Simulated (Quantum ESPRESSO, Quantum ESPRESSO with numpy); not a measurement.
**Carriers in AgI**

Wanted: the gap, valleys, effective masses and constant-relaxation-time transport of AgI.

Program: Quantum ESPRESSO 7.5. Level of theory: DFT PBE, scalar-relativistic, plane waves, PseudoDojo norm-conserving pseudopotentials, table sr-pbe-0.4.1-standard. Results are calculated unless marked as measured.

Most raw output is cut from this account.

The database entry behind the starting cell differs from later determinations by our own check (about 0.3 % short), so it need not match the best structure at ambient conditions.

**1. Set-up**

It takes space group F-43m (No. 216, cubic). The conventional cell has a = 6.473 Å, b = 6.473 Å, c = 6.473 Å, α = 90.00°, β = 90.00°, γ = 90.00°. Nearest to Ag lie 4 I at 2.80 Å. Nearest to I lie 4 Ag at 2.80 Å. Farther neighbours and most contacts between anions are not listed.

**2. A first look on a coarse mesh**

A cheap first run: it tells metal from semiconductor and sets the mesh and the occupations of what follows.

Input file probe.in:

```
&control
   calculation = 'scf'
   prefix = 'x'
   outdir = './tmp'
   pseudo_dir = './pseudo'
   tprnfor = .true.
   tstress = .true.
   verbosity = 'high'
/
&system
   ibrav = 0
   nat = 2
   ntyp = 2
   ecutwfc = 82.0
   occupations = 'smearing'
   smearing = 'gaussian'
   degauss = 0.01
/
&electrons
   conv_thr = 1.0d-07
   mixing_beta = 0.7
   electron_maxstep = 100
/
ATOMIC_SPECIES
 Ag    107.8682  Ag.upf
 I     126.9045  I.upf
CELL_PARAMETERS angstrom
     0.000000000    3.236500000    3.236500000
     3.236500000    0.000000000    3.236500000
     3.236500000    3.236500000    0.000000000
ATOMIC_POSITIONS crystal
 Ag     0.000000000   0.000000000   0.000000000
 I      0.750000000   0.750000000   0.750000000
K_POINTS automatic
 6 6 6 0 0 0
```

Started as:

```
OMP_NUM_THREADS=1 mpirun -n 4 pw.x -nk 4 -in probe.in > probe.out
```

The job ended after 6.3 s (4 MPI ranks of Arm Neoverse V2, shared host; peak memory 0.09 GiB).

This step gave:

```
free energy                  : -4570.8252 eV
energy per atom              : -2285.4126 eV
volume per atom              : 33.90 Å³
pressure                     : 2.206 GPa
gap on the ground-state mesh : 1.338 eV
```

The cell starts compressed (2.2 GPa), and the mesh shows a gap of 1.34 eV.

**3. Ground state**

The self-consistent density of the unstrained cell, on which its band runs build.

scf.in, as its differences from probe.in of step 2:

```diff
@@ -7,3 +7,2 @@
    tstress = .true.
-   verbosity = 'high'
 /
@@ -14,8 +13,7 @@
    ecutwfc = 82.0
-   occupations = 'smearing'
-   smearing = 'gaussian'
-   degauss = 0.01
+   occupations = 'fixed'
+   nbnd = 15
 /
 &electrons
-   conv_thr = 1.0d-07
+   conv_thr = 1.0d-12
    mixing_beta = 0.7
@@ -34,2 +32,2 @@
 K_POINTS automatic
- 6 6 6 0 0 0
+ 8 8 8 0 0 0
```

Started as:

```
OMP_NUM_THREADS=1 mpirun -n 4 pw.x -nk 4 -in scf.in > scf.out
```

Run time: 14 s. Hardware: 4 MPI ranks; peak memory 0.1 GiB; 57 s of CPU time.

Numbers from this step:

* free energy: -4570.8263 eV
* energy per atom: -2285.4131 eV
* pressure: 2.245 GPa
* gap on the ground-state mesh: 1.339 eV

At this level the gap is 1.34 eV on the k-mesh of the self-consistent run, which can miss the band edges.

**4. Band mesh and path**

Transport needs the bands over the whole zone. They are solved at fixed density on 18×18×18 points, with empty bands.

Input file nscf.in:

```
&control
  verbosity = 'high'
   calculation = 'nscf'
   prefix = 'x'
   outdir = './tmp'
   pseudo_dir = './pseudo'
/
&system
  nbnd = 21
   ibrav = 0
   nat = 2
   ntyp = 2
   ecutwfc = 82.0
   occupations = 'fixed'
/
&electrons
  diago_full_acc = .true.
  diago_thr_init = 1.0d-9
   conv_thr = 1.0d-12
   mixing_beta = 0.7
   electron_maxstep = 100
/
ATOMIC_SPECIES
 Ag    107.8682  Ag.upf
 I     126.9045  I.upf
CELL_PARAMETERS angstrom
     0.000000000    3.236500000    3.236500000
     3.236500000    0.000000000    3.236500000
     3.236500000    3.236500000    0.000000000
ATOMIC_POSITIONS crystal
 Ag     0.000000000   0.000000000   0.000000000
 I      0.750000000   0.750000000   0.750000000
K_POINTS automatic
 18 18 18 0 0 0
```

Started as:

```
OMP_NUM_THREADS=1 mpirun -n 4 pw.x -nk 4 -in nscf.in > nscf.out
```

The job ended after 45 s (4 MPI ranks; peak memory 0.08 GiB; 3 min of CPU time).

This step gave:

- gap on the band mesh: 1.339 eV

**5. Curvature at the band edges**

The curvature is taken from levels at small steps around each extremum, in 13 directions and at two step lengths.

bands.in, as its differences from nscf.in of step 4:

```diff
@@ -2,3 +2,3 @@
   verbosity = 'high'
-   calculation = 'nscf'
+   calculation = 'bands'
    prefix = 'x'
@@ -32,3 +32,12 @@
  I      0.750000000   0.750000000   0.750000000
-K_POINTS automatic
- 18 18 18 0 0 0
+K_POINTS crystal
+ 106
+   0.000000000  0.000000000  0.000000000 1
+   0.000000000  0.004120840  0.004120840 1
+   0.004120840  0.000000000  0.004120840 1
+   0.004120840  0.004120840  0.000000000 1
+   0.002913874  0.002913874  0.005827748 1
+  -0.002913874  0.002913874  0.000000000 1
+   0.002913874  0.005827748  0.002913874 1
+  -0.002913874  0.000000000  0.002913874 1
+      [... 98 more points cut here ...]
```

Started as:

```
OMP_NUM_THREADS=1 mpirun -n 4 pw.x -nk 4 -in bands.in > bands.out
```

Run time: 24 s. Hardware: 4 MPI ranks; peak memory 0.08 GiB; 96 s of CPU time.

Numbers from this step:

| Quantity | Value |
| --- | --- |
| gap | 1.339 eV |
| least direct gap at the extrema | 1.339 eV |

Principal masses from central differences at 0.008 and 0.03 1/Å; none where several bands meet, where no mass tensor could be fitted or where the gap at the point is too small for a parabola; 0.04 and 0.08 1/Å away from Γ, extrapolated to zero step, since the plane-wave count jumps with k. Band extrema:

| band | point | k1 | k2 | k3 | valleys in the zone | degeneracy | E - E_VBM (eV) | direct gap there (eV) | m1 (m_e) | m2 (m_e) | m3 (m_e) | DOS mass of one valley (m_e) | conductivity mass (m_e) | non-parabolicity (1/eV) |
| --- | --- | --- | --- | --- | --- | --- | --- | --- | --- | --- | --- | --- | --- | --- |
| conduction | Γ | 0 | 0 | 0 | 1 | 1 | 1.339 | 1.339 | 0.167 | 0.167 | 0.167 | 0.167 | 0.167 | - |
| valence | Γ | 0 | 0 | 0 | 1 | 3 | 0 | 1.339 | - | - | - | - | - | - |

Cartesian directions of the cell. Directional masses, by row:

| band | point | branch from the edge | offset from the edge (eV) | m along 100 (m_e) | m along 010 (m_e) | m along 001 (m_e) | m along 110 (m_e) | m along 101 (m_e) | m along 011 (m_e) | m along 111 (m_e) |
| --- | --- | --- | --- | --- | --- | --- | --- | --- | --- | --- |
| conduction | Γ | 1 | 0 | 0.167 | 0.167 | 0.167 | 0.167 | 0.167 | 0.167 | 0.167 |
| valence | Γ | 1 | 0 | 0.706 | 0.706 | 0.706 | 2.78 | 2.78 | 2.78 | 1.4 |
| valence | Γ | 2 | 0 | 0.706 | 0.706 | 0.706 | 0.705 | 0.705 | 0.705 | 1.4 |
| valence | Γ | 3 | 0 | 0.205 | 0.205 | 0.205 | 0.168 | 0.168 | 0.168 | 0.159 |

The band alignment (eV, zero at the valence-band maximum):

|  | energy (eV) |
| --- | --- |
| conduction Γ | 1.34 |
| valence Γ | 0.00 |
| valence Γ | 0.00 |
| valence Γ | 0.00 |

The refined gap is 1.339 eV, within a few meV of the value on the ground-state mesh. The valence top is threefold here, which spin–orbit coupling would split.

**6. Transport from the interpolated bands**

The bands are interpolated by star functions and summed on a fine mesh. With rigid bands and one relaxation time τ, the Seebeck coefficient is free of τ and the conductivities scale with it.

This step: DFT PBE, scalar-relativistic, plane waves, PseudoDojo norm-conserving pseudopotentials, table sr-pbe-0.4.1-standard (Quantum ESPRESSO with numpy post-processing).

Numbers from this step:

```yaml
hole_density_of_states_mass_at_300_k: 2 m_e, all valleys
electron_density_of_states_mass_at_300_k: 0.175 m_e, all valleys; rough where light
gap_used: 1.339 eV
```

Rigid bands, constant relaxation time; rows that the mesh does not resolve are left out; x, y and z agree. Transport, by row, the first 40 of 45 rows:

| T (K) | doping (cm^-3, + holes) | mu - E_VBM (eV) | S x (uV/K) | sigma/tau x (1/(Ω m s)) | kappa_e/tau x (W/(m K s)) | S² sigma/tau x (W/(m K² s)) | R_H, B along z (cm³/C) | Lorenz number (1e-8 V²/K²) | conductivity mass (m_e) | minority/majority carriers | mean S with tau ~ 1/DOS (uV/K) |
| --- | --- | --- | --- | --- | --- | --- | --- | --- | --- | --- | --- |
| 300 | -1.00e21 | 2.434 | -10.4 | 5.40e19 | 3.96e14 | 5.80e9 | -0.00552 | 2.44 | 0.522 | 9.20e-43 | 4.5 |
| 300 | -3.00e20 | 1.979 | -16.6 | 2.43e19 | 1.77e14 | 6.73e9 | -0.0204 | 2.43 | 0.348 | 1.40e-34 | -1.8 |
| 300 | -1.00e20 | 1.701 | -29.3 | 1.06e19 | 7.64e13 | 9.07e9 | -0.0623 | 2.41 | 0.267 | 1.90e-29 | -9.3 |
| 300 | -3.00e19 | 1.519 | -57.3 | 3.86e18 | 2.68e13 | 1.27e10 | -0.209 | 2.31 | 0.219 | 7.20e-26 | -26 |
| 300 | -1.00e19 | 1.425 | -105.9 | 1.43e18 | 9.07e12 | 1.60e10 | -0.627 | 2.12 | 0.198 | 8.10e-24 | -71.5 |
| 300 | -1.00e18 | 1.328 | -270.6 | 1.53e17 | 8.58e11 | 1.12e10 | -6.25 | 1.87 | 0.185 | 3.50e-21 | -226.3 |
| 300 | -1.00e17 | 1.264 | -464.9 | 1.54e16 | 8.46e10 | 3.33e9 | -62.4 | 1.83 | 0.183 | 4.10e-19 | -418.4 |
| 300 | 1.00e17 | 0.1697 | 790.8 | 3.55e15 | 1.95e10 | 2.22e9 | 65.5 | 1.83 | 0.794 | 4.20e-19 | 739.7 |
| 300 | 1.00e18 | 0.1101 | 592.5 | 3.55e16 | 1.95e11 | 1.25e10 | 6.55 | 1.83 | 0.794 | 4.20e-21 | 541.5 |
| 300 | 3.00e18 | 0.0814 | 498 | 1.06e17 | 5.85e11 | 2.64e10 | 2.18 | 1.83 | 0.793 | 4.60e-22 | 447.3 |
| 300 | 1.00e19 | 0.0495 | 394.9 | 3.55e17 | 1.95e12 | 5.54e10 | 0.652 | 1.83 | 0.793 | 4.00e-23 | 345.3 |
| 300 | 3.00e19 | 0.0187 | 302.1 | 1.07e18 | 5.91e12 | 9.75e10 | 0.215 | 1.84 | 0.791 | 4.10e-24 | 255.2 |
| 300 | 1.00e20 | -0.0203 | 204 | 3.57e18 | 2.03e13 | 1.49e11 | 0.063 | 1.89 | 0.789 | 2.70e-25 | 164.1 |
| 300 | 3.00e20 | -0.0702 | 123.5 | 1.07e19 | 6.51e13 | 1.63e11 | 0.0203 | 2.03 | 0.792 | 1.30e-26 | 92 |
| 300 | 1.00e21 | -0.168 | 61.1 | 3.41e19 | 2.33e14 | 1.27e11 | 0.00577 | 2.28 | 0.827 | 8.90e-29 | 37.9 |
| 600 | -3.00e20 | 1.972 | -33.7 | 2.41e19 | 3.45e14 | 2.73e10 | -0.0205 | 2.39 | 0.351 | 1.90e-17 | -4 |
| 600 | -1.00e20 | 1.692 | -58.4 | 1.04e19 | 1.43e14 | 3.54e10 | -0.0626 | 2.3 | 0.271 | 1.30e-14 | -21 |
| 600 | -3.00e19 | 1.504 | -109 | 3.72e18 | 4.71e13 | 4.41e10 | -0.21 | 2.11 | 0.227 | 1.70e-12 | -61.1 |
| 600 | -1.00e19 | 1.398 | -178.7 | 1.34e18 | 1.57e13 | 4.28e10 | -0.631 | 1.96 | 0.21 | 3.90e-11 | -128.4 |
| 600 | -3.00e18 | 1.316 | -271.6 | 4.16e17 | 4.67e12 | 3.07e10 | -2.1 | 1.87 | 0.203 | 6.30e-10 | -219.7 |
| 600 | -1.00e18 | 1.253 | -362.9 | 1.40e17 | 1.55e12 | 1.84e10 | -6.31 | 1.84 | 0.201 | 6.40e-9 | -310.3 |
| 600 | -1.00e17 | 1.131 | -559.7 | 1.41e16 | 1.54e11 | 4.41e9 | -63 | 1.83 | 0.2 | 6.70e-7 | -506.7 |
| 600 | 1.00e17 | 0.3963 | 877.4 | 3.49e15 | 3.76e10 | 2.69e9 | 60.9 | 1.79 | 0.807 | 6.80e-7 | 830.1 |
| 600 | 1.00e18 | 0.2771 | 679 | 3.49e16 | 3.76e11 | 1.61e10 | 6.09 | 1.79 | 0.807 | 6.70e-9 | 632 |
| 600 | 3.00e18 | 0.2202 | 584.4 | 1.05e17 | 1.13e12 | 3.58e10 | 2.03 | 1.79 | 0.807 | 7.50e-10 | 537.5 |
| 600 | 1.00e19 | 0.1573 | 480.9 | 3.49e17 | 3.76e12 | 8.07e10 | 0.608 | 1.8 | 0.807 | 6.70e-11 | 434.2 |
| 600 | 3.00e19 | 0.0989 | 386.9 | 1.05e18 | 1.13e13 | 1.57e11 | 0.202 | 1.8 | 0.808 | 7.20e-12 | 340.6 |
| 600 | 1.00e20 | 0.0311 | 285.3 | 3.48e18 | 3.82e13 | 2.83e11 | 0.0602 | 1.83 | 0.81 | 5.80e-13 | 240.6 |
| 600 | 3.00e20 | -0.0413 | 196.8 | 1.04e19 | 1.18e14 | 4.01e11 | 0.0198 | 1.9 | 0.817 | 4.80e-14 | 155.1 |
| 600 | 1.00e21 | -0.1547 | 113.2 | 3.33e19 | 4.17e14 | 4.27e11 | 0.00571 | 2.08 | 0.846 | 1.60e-15 | 76.8 |
| 900 | -3.00e20 | 1.96 | -50.7 | 2.37e19 | 4.98e14 | 6.09e10 | -0.0206 | 2.34 | 0.357 | 1.40e-11 | -7.8 |
| 900 | -1.00e20 | 1.676 | -86.4 | 1.01e19 | 1.99e14 | 7.53e10 | -0.0631 | 2.19 | 0.28 | 1.70e-9 | -35.6 |
| 900 | -3.00e19 | 1.477 | -151.4 | 3.52e18 | 6.37e13 | 8.08e10 | -0.212 | 2.01 | 0.24 | 7.30e-8 | -93.8 |
| 900 | -1.00e19 | 1.353 | -230.2 | 1.25e18 | 2.14e13 | 6.62e10 | -0.636 | 1.9 | 0.225 | 1.10e-6 | -171.2 |
| 900 | -3.00e18 | 1.245 | -327.6 | 3.84e17 | 6.41e12 | 4.13e10 | -2.12 | 1.85 | 0.22 | 1.40e-5 | -268 |
| 900 | -1.00e18 | 1.155 | -420.2 | 1.29e17 | 2.15e12 | 2.28e10 | -6.36 | 1.85 | 0.218 | 1.40e-4 | -360.5 |
| 900 | -1.00e17 | 0.9756 | -609.8 | 1.32e16 | 3.72e11 | 4.90e9 | -62.2 | 3.13 | 0.217 | 0.014 | -556.6 |
| 900 | 1.00e17 | 0.6431 | 832.5 | 3.60e15 | 6.26e11 | 2.50e9 | 40.8 | 19.3 | 0.793 | 0.014 | -318.5 |
| 900 | 1.00e18 | 0.4655 | 730.5 | 3.38e16 | 6.10e11 | 1.80e10 | 5.85 | 2 | 0.834 | 1.40e-4 | 646 |
| 900 | 3.00e18 | 0.3802 | 636.8 | 1.01e17 | 1.67e12 | 4.11e10 | 1.96 | 1.83 | 0.835 | 1.60e-5 | 583.2 |

Mean of the diagonal. The Seebeck coefficient by p-type doping:

| p-type doping (cm^-3) | 300 K (μV/K) | 600 K (μV/K) | 900 K (μV/K) |
| --- | --- | --- | --- |
| 1.0e17 | 791 | 877 | 832 |
| 1.0e18 | 592 | 679 | 730 |
| 3.0e18 | 498 | 584 | 637 |
| 1.0e19 | 395 | 481 | 533 |
| 3.0e19 | 302 | 387 | 439 |
| 1.0e20 | 204 | 285 | 337 |
| 3.0e20 | 124 | 197 | 246 |
| 1.0e21 | 61.1 | 113 | 155 |

The density of states by energy, zero at the valence-band maximum; read off at these points:

energy (eV), density of states (states/eV/cell) and a bar:
```
     -1.4       2.86 ##############################
     -1.2       2.76 #############################
     -1.0       2.71 ############################
     -0.8       2.65 ############################
     -0.6       1.64 #################
     -0.4       1.12 ############
     -0.2       0.71 #######
      0.0       0.04 
      0.2       0.00 
      0.4       0.00 
      0.6       0.00 
      0.8       0.00 
      1.0       0.00 
      1.2       0.00 
      1.4       0.01 
      1.6       0.03 
      1.8       0.05 #
      2.0       0.07 #
      2.2       0.09 #
      2.4       0.13 #
      2.6       0.23 ##
      2.8       0.61 ######
```

Settings: bands on 18×18×18 points, 1247 star functions (5 a point), sums on 108×108×108; no shift of the gap.

The thermal density-of-states mass of electrons, 0.17 mₑ, agrees with 0.17 mₑ from the curvature and the valley count.

**7. Results**

| Item | Value |
| --- | --- |
| gap | 1.339 eV, direct |
| valence-band maximum | Γ |
| conduction-band minimum | Γ |
| electron masses (mₑ) | 0.167, 0.167, 0.167 |
| hole masses along [100], from the top branch down (mₑ) | 0.706, 0.706, 0.205 |
| hole masses along [111], from the top branch down (mₑ) | 1.4, 1.4, 0.159 |
| Seebeck coefficient at 300 K, n-type 1e19 cm⁻³ (x, y, z) | -106, -106, -106 µV/K |
| Seebeck coefficient at 300 K, p-type 1e19 cm⁻³ (x, y, z) | 395, 395, 395 µV/K |

What this shows: AgI has a direct gap of 1.34 eV at this level, from Γ to Γ, with conductivity masses of 0.17 mₑ (from the curvature) for electrons and 0.79 mₑ (thermal average) for holes. The conduction valley is nearly isotropic. The valence top is 3-fold degenerate, so holes have several branches whose masses depend on direction. Spin–orbit coupling, left out here, would split a branch off, which lowers the hole density of states and the p-type Seebeck coefficient. At 1e20 cm⁻³ and 300 K the power factor over τ is larger for holes, by a factor of 16; equal relaxation times are assumed, which favours heavy bands. In a two-band k·p picture mₑ/m* = 1 + E_P/E_g, which gives a Kane energy of 7 eV: the mass scales with the gap, so a level that opens the gap makes the electrons heavier. Between 1e17 and 1e18 cm⁻³ the Seebeck coefficient of holes falls by 198 µV/K, the (k/e) ln 10 = 198 µV/K a decade of a non-degenerate gas. Semilocal functionals usually give gaps that are too small, and light masses that are too light along with them. Spin–orbit coupling is left out, which can shift and split bands of the heavier elements.

[Launcher and loader lines and one remark on files are left out of these logs.]

[Logs are printed without paths, hosts, clocks, repeated set-up lines and the standing remarks that a program may print on its own settings, such as how far it seeks lower states.]

[Hosts, paths, dates, database ids (printed as entryN), source tags and the programs' standing remarks are cut or masked in the printed files.]
